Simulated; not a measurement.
## AlN (F-43m): B_Al, q = −1

One charge state (−1) of a substitutional impurity in AlN (F-43m), run in a cell of 54 host atoms with 1 Al taken out and 1 B put in.

Main program and level: unnamed code; plane-wave PAW DFT, r2SCAN; relaxation and single points of a defect supercell at fixed charge in a uniform background.

## (1) Starting point

The cell holds 54 atoms: 26 Al, 27 N and 1 B. Cell: a = 9.269 Å, b = 9.269 Å, c = 9.269 Å, α = 60.0°, β = 60.0°, γ = 60.0°. It derives from AlN (space group F-43m). Nearest the centre at fractional (0.333, 0.667, 0.667): B35 at 0.00 Å, N34 at 1.89 Å, N30 at 1.89 Å, N18 at 1.89 Å, N36 at 1.89 Å, Al23 at 3.09 Å, Al31 at 3.09 Å, Al5 at 3.09 Å. The cell carries charge −1.

Coordinates:

```xyz
54
Lattice="0.0000 6.5542 6.5542 6.5542 0.0000 6.5542 6.5542 6.5542 0.0000" Properties=species:S:1:pos:R:3 pbc="T T T"
Al    0.0000    0.0000    0.0000
N     1.0924    1.0924    1.0924
Al    2.1847    2.1847    0.0000
N     3.2771    3.2771    1.0924
Al    4.3695    4.3695    0.0000
N     5.4618    5.4618    1.0924
Al    2.1847    0.0000    2.1847
N     3.2771    1.0924    3.2771
Al    4.3695    2.1847    2.1847
N     5.4618    3.2771    3.2771
Al    6.5542    4.3695    2.1847
N     7.6466    5.4618    3.2771
Al    4.3695    0.0000    4.3695
N     5.4618    1.0924    5.4618
Al    6.5542    2.1847    4.3695
N     7.6466    3.2771    5.4618
Al    8.7389    4.3695    4.3695
N     9.8313    5.4618    5.4618
Al    0.0000    2.1847    2.1847
N     1.0924    3.2771    3.2771
Al    2.1847    4.3695    2.1847
N     3.2771    5.4618    3.2771
Al    4.3695    6.5542    2.1847
N     5.4618    7.6466    3.2771
Al    2.1847    2.1847    4.3695
N     3.2771    3.2771    5.4618
Al    4.3695    4.3695    4.3695
N     5.4618    5.4618    5.4618
Al    6.5542    6.5542    4.3695
N     7.6466    7.6466    5.4618
Al    4.3695    2.1847    6.5542
N     5.4618    3.2771    7.6466
Al    6.5542    4.3695    6.5542
N     7.6466    5.4618    7.6466
B     8.7389    6.5542    6.5542
N     9.8313    7.6466    7.6466
Al    0.0000    4.3695    4.3695
N     1.0924    5.4618    5.4618
Al    2.1847    6.5542    4.3695
N     3.2771    7.6466    5.4618
Al    4.3695    8.7389    4.3695
N     5.4618    9.8313    5.4618
Al    2.1847    4.3695    6.5542
N     3.2771    5.4618    7.6466
Al    4.3695    6.5542    6.5542
N     5.4618    7.6466    7.6466
Al    6.5542    8.7389    6.5542
N     7.6466    9.8313    7.6466
Al    4.3695    4.3695    8.7389
N     5.4618    5.4618    9.8313
Al    6.5542    6.5542    8.7389
N     7.6466    7.6466    9.8313
Al    8.7389    8.7389    8.7389
N     9.8313    9.8313    9.8313
```

Known beforehand: the electronic dielectric constant, 4.64, and the static one, 8.51, computed on the host (DFPT, PBEsol, on the r2SCAN cell), and a cell off the functional's own equilibrium shifts the ionic part.

The cell's shortest repeat is 9.3 Å.

The run is spin-polarised, with the moment locked to 1 μB.

## (2) Geometry, r2SCAN

Each atom starts 0.05 Å or so off its site in a random direction: a symmetric start keeps its symmetry, and would miss off-centre moves and Jahn–Teller distortions. Forces are taken at one point at (¼, ¼, ¼). The cell holds 1 electron more than the neutral one, with a uniform background that keeps it neutral on the whole. The electron count is odd, so at least one spin is unpaired; this run locks the moment at 1 μB.

File qm1_M1.relax/input.yaml:

```yaml
crystal:
  lattice:
    - [0.0, 6.55418986, 6.55418986]
    - [6.55418986, 0.0, 6.55418986]
    - [6.55418986, 6.55418986, 0.0]
  atoms:
    - { symbol: Al, position: [0.0, 0.0, 0.0] }
    - { symbol: "N", position: [0.08333333, 0.08333333, 0.08333333] }
    - { symbol: Al, position: [0.0, 0.0, 0.33333333] }
    - { symbol: "N", position: [0.08333333, 0.08333333, 0.41666667] }
    - { symbol: Al, position: [0.0, 0.0, 0.66666667] }
    - { symbol: "N", position: [0.08333333, 0.08333333, 0.75] }
    - { symbol: Al, position: [0.0, 0.33333333, 0.0] }
    - { symbol: "N", position: [0.08333333, 0.41666667, 0.08333333] }
    - { symbol: Al, position: [0.0, 0.33333333, 0.33333333] }
    - { symbol: "N", position: [0.08333333, 0.41666667, 0.41666667] }
    - { symbol: Al, position: [0.0, 0.33333333, 0.66666667] }
    - { symbol: "N", position: [0.08333333, 0.41666667, 0.75] }
    - { symbol: Al, position: [0.0, 0.66666667, 0.0] }
    - { symbol: "N", position: [0.08333333, 0.75, 0.08333333] }
    - { symbol: Al, position: [0.0, 0.66666667, 0.33333333] }
    - { symbol: "N", position: [0.08333333, 0.75, 0.41666667] }
    - { symbol: Al, position: [0.0, 0.66666667, 0.66666667] }
    - { symbol: "N", position: [0.08333333, 0.75, 0.75] }
    - { symbol: Al, position: [0.33333333, 0.0, 0.0] }
    - { symbol: "N", position: [0.41666667, 0.08333333, 0.08333333] }
    - { symbol: Al, position: [0.33333333, 0.0, 0.33333333] }
    - { symbol: "N", position: [0.41666667, 0.08333333, 0.41666667] }
    - { symbol: Al, position: [0.33333333, 0.0, 0.66666667] }
    - { symbol: "N", position: [0.41666667, 0.08333333, 0.75] }
    - { symbol: Al, position: [0.33333333, 0.33333333, 0.0] }
    - { symbol: "N", position: [0.41666667, 0.41666667, 0.08333333] }
    - { symbol: Al, position: [0.33333333, 0.33333333, 0.33333333] }
    - { symbol: "N", position: [0.41666667, 0.41666667, 0.41666667] }
    - { symbol: Al, position: [0.33333333, 0.33333333, 0.66666667] }
    - { symbol: "N", position: [0.41666667, 0.41666667, 0.75] }
    - { symbol: Al, position: [0.33333333, 0.66666667, 0.0] }
    - { symbol: "N", position: [0.41666667, 0.75, 0.08333333] }
    - { symbol: Al, position: [0.33333333, 0.66666667, 0.33333333] }
    - { symbol: "N", position: [0.41666667, 0.75, 0.41666667] }
    - { symbol: B, position: [0.33333333, 0.66666667, 0.66666667] }
    - { symbol: "N", position: [0.41666667, 0.75, 0.75] }
    - { symbol: Al, position: [0.66666667, 0.0, 0.0] }
    - { symbol: "N", position: [0.75, 0.08333333, 0.08333333] }
    - { symbol: Al, position: [0.66666667, 0.0, 0.33333333] }
    - { symbol: "N", position: [0.75, 0.08333333, 0.41666667] }
    - { symbol: Al, position: [0.66666667, 0.0, 0.66666667] }
    - { symbol: "N", position: [0.75, 0.08333333, 0.75] }
    - { symbol: Al, position: [0.66666667, 0.33333333, 0.0] }
    - { symbol: "N", position: [0.75, 0.41666667, 0.08333333] }
    - { symbol: Al, position: [0.66666667, 0.33333333, 0.33333333] }
    - { symbol: "N", position: [0.75, 0.41666667, 0.41666667] }
    - { symbol: Al, position: [0.66666667, 0.33333333, 0.66666667] }
    - { symbol: "N", position: [0.75, 0.41666667, 0.75] }
    - { symbol: Al, position: [0.66666667, 0.66666667, 0.0] }
    - { symbol: "N", position: [0.75, 0.75, 0.08333333] }
    - { symbol: Al, position: [0.66666667, 0.66666667, 0.33333333] }
    - { symbol: "N", position: [0.75, 0.75, 0.41666667] }
    - { symbol: Al, position: [0.66666667, 0.66666667, 0.66666667] }
    - { symbol: "N", position: [0.75, 0.75, 0.75] }
  host:
    repeats: [3, 3, 3]
    atoms:
      - { symbol: Al, position: [0.0, 0.0, 0.0] }
      - { symbol: "N", position: [0.25, 0.25, 0.25] }
total_charge: -1
basis:
  ecutwfc: 500
  xc_grid: 2
hamiltonian:
  xc: r2scan
  pseudopotentials: { kind: paw, paw: { folder: soft_1 } }
kpoints:
  mp_grid: { grid: [1, 1, 1], shift: [0.25, 0.25, 0.25] }
magnetization:
  spin_polarized: true
  initial_magnetization: 1
  spin_locking: { lock_magnetization: hard }
scf:
  occupations: { method: fixed }
  max_iter: 60
output:
  forces: true
  charged_corrections:
    epsilon: 4.64
    static_epsilon: 8.51
    defect_position: [0.333333, 0.666667, 0.666667]
relax:
  f_tol: 0.02
  max_steps: 80
  random_displacement: { amplitude: 0.05, seed: 9069 }
checkpoint:
  write: "../qm1_M1.relax.run"
  compress: false
  write_wavefunctions: true
  write_every: 100000
```

Command:

```sh
> dft run input.yaml --threads 4 --pin off --max-ram 7536MiB --backend cpu --events-out ev --progress --plain --runs-dir out
```

Numbers of over 12 decimals in the logs are rounded to 6 here.

Output:

```text
[... repeated set-up lines and file paths are left out, and long positions are rounded to six places ...]
Warning: This run holds its total moment fixed (magnetization.spin_locking.lock_magnetization: hard) and mixes its density by anderson or broyden (scf.mixing.algorithm, typed or taken by auto). [...]
Engine: dft, aarch64-unknown-linux-gnu
Pseudopotentials: kind: paw
Pseudopotential: Al, paw, valence charge 3, recommended cutoff 500 eV (meta_gga), soft_1/Al.paw
Pseudopotential: N, paw, valence charge 5, recommended cutoff 500 eV (meta_gga), soft_1/N.paw
Pseudopotential: B, paw, valence charge 3, recommended cutoff 500 eV (meta_gga), soft_1/B.paw
Functional definition: r2SCAN
  parameter k0 = 0.174
  parameter k1 = 0.065
  parameter a1 = 4.9479
  exchange = r2scan_x(k0 = k0, k1 = k1, a1 = a1)
  correlation = r2scan_c
Crystal: 54 atoms, lattice volume = 563.102 Å³
Basis set: ecut = 500 eV, 14331 PW (Γ), exchange–correlation on 144×144×144 points (8 copies of the dense FFT grid, shifted against one another)
Bands: 163, of which v1, the nominal top of the filled ones, is band 109 counted from 1 (108 counted from 0)
Symmetry: 1 space group operations
k-points: 1
Non-local potential: Al, projectors of the file, l = 0: 2, l = 1: 2, l = 2: 1
Non-local potential: N, projectors of the file, l = 0: 2, l = 1: 2, l = 2: 1
Non-local potential: B, projectors of the file, l = 0: 2, l = 1: 2, l = 2: 1
PAW form: soft (Blöchl's): semilocal exchange-correlation on the pseudo side does not see the compensation charge
PAW frozen core: Al, regenerated for the run's functional (the file was generated under x = pbe(κ = 0.804, μ = 0.219515), c = pbe(β = 0.066725))
PAW frozen core: N, regenerated for the run's functional (the file was generated under x = pbe(κ = 0.804, μ = 0.219515), c = pbe(β = 0.066725))
PAW frozen core: B, regenerated for the run's functional (the file was generated under x = pbe(κ = 0.804, μ = 0.219515), c = pbe(β = 0.066725))
PAW one-centre angular grid: Al, 302 points (default); XC on 160 Gauss nodes
PAW one-centre angular grid: N, 302 points (default); XC on 160 Gauss nodes
PAW one-centre angular grid: B, 302 points (default); XC on 223 of its mesh's 2233 points in the sphere
Initial density: superposition of atomic densities (chi_scale 0.1, normalization cell, long waves kept (reshape's long-wave potential 0.13 eV rms))
Starting moments: Σ|m| = 1 μB on 54 of 54 sites
Initial wavefunctions: pseudopotential atomic-orbital guess
Functional: x = r2scan, c = r2scan; τ floored in thin density (d = 2e-4 eV/Å³)
SCF iter   1: F=—  HF=-24691.056791 eV  |F-HF|=—  |Δ(HF+E_count)|=         —  Δρ=6.58e-2 (↑6.55e-2 ↓6.58e-2)  dr2=1.22e2  dr2_τ=3.55e0  dr2_m=3.91e-3  M=1.000 μB ∫|m|=1.001 μB  β_m=1.20  ethr=3.10e-3  ⟨swp⟩=5.0  Hψ=1084  notcnv=0  defer=102
preconditioner: auto → Resta (q_TF=auto, 2.327 Å⁻¹)  ε∞=3.3  [insulator: Δε(μ)=0.717 eV  Ē_g=15.188 eV  n_scr=112 (ndim 8)  ℏωp=23.1 eV  f_vac=0.000  ε∞_Penn≈3.3]
spin=Collinear: Resta preconditioning applied to the charge; magnetization (m = ρ↑ − ρ↓) channel mixes plain (no charge-response kernel on spin).
SCF iter   2: F=—  HF=-24667.620597 eV  |F-HF|=—  |Δ(HF+E_count)|=    2.34e1  Δρ=3.44e-2 (↑3.44e-2 ↓3.43e-2)  dr2=3.29e1  dr2_τ=2.68e-1  dr2_m=1.42e-3  M=1.000 μB ∫|m|=1.062 μB  β_m=1.20  ethr=3.10e-3  ⟨swp⟩=3.0  Hψ=578  notcnv=0  defer=102  κ⁻¹=1.0e0(r=1)
SCF iter   3: F=—  HF=-24664.190746 eV  |F-HF|=—  |Δ(HF+E_count)|=    3.43e0  Δρ=1.81e-2 (↑1.81e-2 ↓1.76e-2)  dr2=4.24e0  dr2_τ=4.68e-2  dr2_m=5.91e-3  M=1.000 μB ∫|m|=1.101 μB  β_m=1.20  ethr=3.10e-3  ⟨swp⟩=3.0  Hψ=465  notcnv=0  defer=102  κ⁻¹=6.0e-2(r=2)
SCF iter   4: F=—  HF=-24664.676600 eV  |F-HF|=—  |Δ(HF+E_count)|=   4.86e-1  Δρ=1.20e-2 (↑1.20e-2 ↓1.19e-2)  dr2=1.71e0  dr2_τ=2.27e-2  dr2_m=9.94e-4  M=1.000 μB ∫|m|=1.148 μB  β_m=1.20  ethr=1.95e-3  ⟨swp⟩=2.0  Hψ=349  notcnv=0  defer=103  κ⁻¹=6.4e-3(r=3)
SCF iter   5: F=—  HF=-24664.814501 eV  |F-HF|=—  |Δ(HF+E_count)|=   1.38e-1  Δρ=2.06e-3 (↑1.51e-3 ↓2.06e-3)  dr2=5.86e-2  dr2_τ=1.16e-3  dr2_m=2.89e-3  M=1.000 μB ∫|m|=1.192 μB  β_m=1.20  ethr=7.89e-4  ⟨swp⟩=3.5  Hψ=401  notcnv=0  defer=103  κ⁻¹=4.3e-4(r=4)
SCF iter   6: F=—  HF=-24664.839031 eV  |F-HF|=—  |Δ(HF+E_count)|=   2.45e-2  Δρ=9.18e-4 (↑8.98e-4 ↓9.18e-4)  dr2=1.69e-2  dr2_τ=1.65e-4  dr2_m=2.90e-4  M=1.000 μB ∫|m|=1.132 μB  β_m=1.20  ethr=2.70e-5  ⟨swp⟩=3.0  Hψ=451  notcnv=0  defer=105  κ⁻¹=1.2e-4(r=5)
SCF iter   7: F=—  HF=-24664.840990 eV  |F-HF|=—  |Δ(HF+E_count)|=   1.96e-3  Δρ=6.41e-4 (↑6.25e-4 ↓6.41e-4)  dr2=7.19e-3  dr2_τ=8.72e-5  dr2_m=4.08e-5  M=1.000 μB ∫|m|=1.141 μB  β_m=1.20  ethr=7.81e-6  ⟨swp⟩=2.5  Hψ=449  notcnv=0  defer=105  κ⁻¹=4.7e-5(r=6)
SCF iter   8: F=—  HF=-24664.841982 eV  |F-HF|=—  |Δ(HF+E_count)|=   9.91e-4  Δρ=2.87e-4 (↑2.87e-4 ↓2.77e-4)  dr2=1.06e-3  dr2_τ=1.66e-5  dr2_m=2.18e-5  M=1.000 μB ∫|m|=1.144 μB  β_m=1.20  ethr=3.31e-6  ⟨swp⟩=2.5  Hψ=450  notcnv=0  defer=105  κ⁻¹=6.9e-6(r=7)
SCF iter   9: F=—  HF=-24664.842392 eV  |F-HF|=—  |Δ(HF+E_count)|=   4.10e-4  Δρ=1.65e-4 (↑1.65e-4 ↓1.60e-4)  dr2=4.10e-4  dr2_τ=4.31e-6  dr2_m=5.34e-6  M=1.000 μB ∫|m|=1.138 μB  β_m=1.20  ethr=4.87e-7  ⟨swp⟩=2.0  Hψ=397  notcnv=0  defer=105  κ⁻¹=3.0e-6(r=8)
[...]
relax step   8: F+E_penalty+E_count = -24667.55657145 eV  Δ(F+E_penalty+E_count) = -4.937e-4 eV  max|allowed force component| = 3.703e-2 eV/Å  Δτ_max = 0.0029 Å  (7 SCF iters, accepted)
[...]
relax step   9: F+E_penalty+E_count = -24667.55672867 eV  Δ(F+E_penalty+E_count) = -1.572e-4 eV  max|allowed force component| = 1.928e-2 eV/Å  Δτ_max = 0.0021 Å  (6 SCF iters, accepted)
NSCF: frozen V_eff on 1 k-points
the band table was solved once a step of the walk had ended and its energy, with any forces and stress, was formed, with the checks that follow a solve (1910 applications of the Hamiltonian). They found nothing against the state; [...]
iter 1 solved again at ethr=6.16e-12 eV; its pass at ethr=3.10e-3 eV (dr2=1.34e-8 eV) is discarded
SCF iter   1: F=—  HF=-24667.556729 eV  |F-HF|=—  |Δ(HF+E_count)|=         —  Δρ=8.13e-7 (↑8.13e-7 ↓8.12e-7)  dr2=1.33e-8  dr2_τ=1.10e-10  dr2_m=1.67e-10  M=1.000 μB ∫|m|=1.107 μB  β_m=1.20  ethr=6.16e-12  ⟨swp⟩=1.0  Hψ=910  notcnv=0
SCF iter   2: F=-24667.556729 eV  HF=-24667.556729 eV  |F-HF|=1.26e-9  |Δ(HF+E_count)|=   1.59e-9  Δρ=5.81e-7 (↑5.80e-7 ↓5.81e-7)  dr2=7.27e-9  dr2_τ=4.60e-11  dr2_m=4.93e-12  M=1.000 μB ∫|m|=1.107 μB  ethr=6.15e-12  ⟨swp⟩=2.0  Hψ=551  notcnv=0
SCF 10 converged in 2 iterations: F = -24667.556729 eV  dr2 = 7.27e-9
NSCF: frozen V_eff on 1 k-points
the band table was solved once a step of the walk had ended and its energy, with any forces and stress, was formed, with the checks that follow a solve (1275 applications of the Hamiltonian). They found nothing against the state; [...]
SCF converged after 2 iterations
Stability not checked: this state was not tested for a lower state beside it, because the mixer in use, unlike msr1, does not test its closes by its own steps (another_mixer; see scf.mixing.algorithm and scf.lower_state_search)
Magnetization: 1.0000 μB (109.0000 up, 108.0000 down)
Absolute magnetization: 1.1091 μB (∫|ρ↑−ρ↓|, with the PAW one-centre terms)
Spin contamination: 0.0041 ħ² per cell (⟨S²⟩ above its minimum at these occupations)
Per-site moments (μB) at R_I (Å): [(0.000407601, 0.779270), (0.00205995, 0.777501), (0.00178185, 0.769312), [... 51 left out ...]
Free energy (F): -24667.556729 eV
Harris-Foulkes:  -24667.556729 eV  (|F-HF|=1.26e-9)
Internal energy: -24667.556729 eV  (E = F + TS)
E sigma→0 (E₀):  -24667.556729 eV
Fermi energy:    10.551820 (↑ 10.551820, ↓ 6.693361) eV
--- Per-component energies (eV) ---
  E_band       = 301.270113
  E_kinetic    = 4284.636400
  E_local      = -5734.811954  (includes V_loc(G=0)·N_el)
  E_nonlocal   = 1172.738699
  E_hartree    = 2132.641234
  E_xc         = -2598.112798
  E_vxc        = -3195.431605  (∫ρ·V_xc dr)
  E_paw        = -15937.733526  (= ΣΔE_a)
  E_vpaw       = -662.013903  (= ΣTr[D̂ρ^β])
  E_aug_tail   = -0.000086  (compensation charges beyond the density's cutoff)
  E_vtau       = 170.870203  (kinetic-family band-sum trace: ∫τ·v_τ [+ j·A + Jᵃ·Aᵃ] dr)
  E_ewald      = -7984.535196
  E_core_change = -2.379502  (= ΣΔE_core)
  E_smearing   = -0.000000  (= −TS)
  E_closure    = 0.000000  (closes the sum)
  E_deformation_potential = -16.996890  (in the stress; not in F)
  Σ components = -24667.556729   (vs F -24667.556729, Δ=0.00e0)
--- Forces (eV/Å), atoms counted from 1 ---
  atom   1  Al    -0.00191319     0.00210250    -0.00154696
  atom   2  N      0.00150133    -0.00107210     0.00175125
  [... 2 atoms left out ...]
  atom   5  Al     0.00022718     0.00017534    -0.00023494
  [... 7 atoms left out ...]
  atom  13  Al     0.00183300     0.00080425    -0.00009930
  [... 4 atoms left out ...]
  atom  18  N      0.00145539    -0.00440729    -0.00021776
  [... 4 atoms left out ...]
  atom  23  Al     0.00196220     0.00027308     0.00080771
  [... 6 atoms left out ...]
  atom  30  N     -0.00206653    -0.00309178     0.00081000
  atom  31  Al     0.00346027     0.00154097    -0.00196059
  [... 2 atoms left out ...]
  atom  34  N     -0.01155941    -0.01414591     0.01184091
  atom  35  B      0.01236505     0.01957618    -0.00827723
  atom  36  N     -0.00330439    -0.00713124    -0.00050624
  [... 16 atoms left out ...]
  atom  53  Al    -0.00144944     0.00004919     0.00231700
  [... 1 atom left out ...]
  max |Σ_I F_I| component: 1.60e-2 eV/Å
--- Charged-cell corrections in eV (Makov–Payne, q = -1.000 e, ε = 8.510) ---
  F (periodic)     = -24667.556729  (uncorrected; the corrections below are reported, never added to it)
  E_corr1          = +0.295917  (monopole, q²α_M/2εL)
  F Makov-Payne    = -24667.260812  (F + E_corr1; no measured alignment; for a localised charge, not one spread in a band: unchecked)
  no potential alignment in this run, which stands beside a crystal: run the host's input off dft write-host-input, and read the two finished runs by dft place-levels (neither reads a slab, a wire or a sheet, whose cell leaves a vacuum)
--- Band table (eV) ---
  k-point 0 ↑: bands = ["-9.0980", "-8.3815", "-8.0688", "-7.8757", [... 155 left out ...] "17.9189", "18.1175", "18.2878", "18.4606"]
  k-point 0 ↓: bands = ["-9.0763", "-8.3592", "-8.0503", "-7.8614", [... 155 left out ...] "17.9552", "18.1646", "18.3177", "18.4998"]
--- Relaxed structure (9 steps of the walk, 8 accepted, 0 SCFs on fresh bases) ---
  F+E_penalty+E_count = -24667.55672867 eV   max|allowed force component| = 1.928e-2 eV/Å
  atoms:
    - { symbol: Al, position: [0.000537, 0.000698, -0.002044] }
    - { symbol: N, position: [0.083672, 0.083612, 0.082334] }
    [... 2 atoms left out ...]
    - { symbol: Al, position: [0.006823, -0.004472, 0.665334] }
    [... 7 atoms left out ...]
    - { symbol: Al, position: [0.005301, 0.666333, -0.005223] }
    [... 4 atoms left out ...]
    - { symbol: N, position: [0.110207, 0.742183, 0.740574] }
    [... 4 atoms left out ...]
    - { symbol: Al, position: [0.332440, -0.004463, 0.665232] }
    [... 6 atoms left out ...]
    - { symbol: N, position: [0.403230, 0.450873, 0.742847] }
    - { symbol: Al, position: [0.333469, 0.666261, -0.005409] }
    [... 2 atoms left out ...]
    - { symbol: N, position: [0.409619, 0.742765, 0.438909] }
    - { symbol: B, position: [0.332279, 0.665348, 0.669571] }
    - { symbol: N, position: [0.408590, 0.741959, 0.739833] }
    [... 16 atoms left out ...]
    - { symbol: Al, position: [0.663890, 0.664948, 0.664671] }
    [... 1 atom left out ...]
```

Wall time 3 min (4 threads of Arm Neoverse V1, shared host); peak memory 1.8 GiB.

Step by step:

```
step  energy less that of the first step (eV)  largest force component (eV/Å)
   1                                   0.0000                          2.4255
   2                                  -1.8787                          1.4054
   3                                  -2.3725                          1.0509
   4                                  -2.6614                          0.5622
   5                                  -2.5194                          0.5583
   6                                  -2.7048                          0.1589
   7                                  -2.7135                          0.0488
   8                                  -2.7140                          0.0370
   9                                  -2.7141                          0.0193
```

Relaxation step 5 was tried and not accepted.

The atoms that moved most (Å, from the sites as typed, ahead of the random displacement, the mean shift of all atoms taken out):

```
atom      dx      dy      dz  length
 N30   0.187  -0.130   0.129   0.262
 N18  -0.104   0.119   0.118   0.197
 N36  -0.110  -0.115  -0.112   0.195
 N34   0.108   0.105  -0.100   0.181
Al47  -0.036  -0.094  -0.057   0.115
Al29  -0.033   0.053   0.089   0.108
Al41   0.060  -0.052   0.051   0.094
Al45   0.049   0.046  -0.048   0.083
```

The largest force component ends at 0.0193 eV/Å, within the tolerance of 0.02 eV/Å. The energy fell by 2.71 eV, counted from the randomly displaced start.

Neighbours of B35 at the end:

```
atom  distance (Å)
 N30         1.623
 N18         1.681
 N36         1.689
 N34         1.746
Al25         3.008
Al31         3.022
Al13         3.023
 Al5         3.039
Al23         3.041
Al17         3.047
Al53         3.049
Al29         3.051
Al47         3.053
Al21         3.082
Al33         3.083
Al51         3.084
```

(Part 1 of 2 ends here.)

[Logs are printed without paths, hosts, clocks, repeated set-up lines and the standing remarks that a program may print on its own settings, such as how far it seeks lower states.]

[Hosts, paths, dates, database ids (printed as entryN), source tags and the programs' standing remarks are cut or masked in the printed files.]

[A defect's name tells the site on which it was built; relaxed atoms can leave that site.]

[For some hosts the program warned that the k-mesh of the response run may be too coarse for force constants and the static dielectric constant; such warnings are not shown here.]
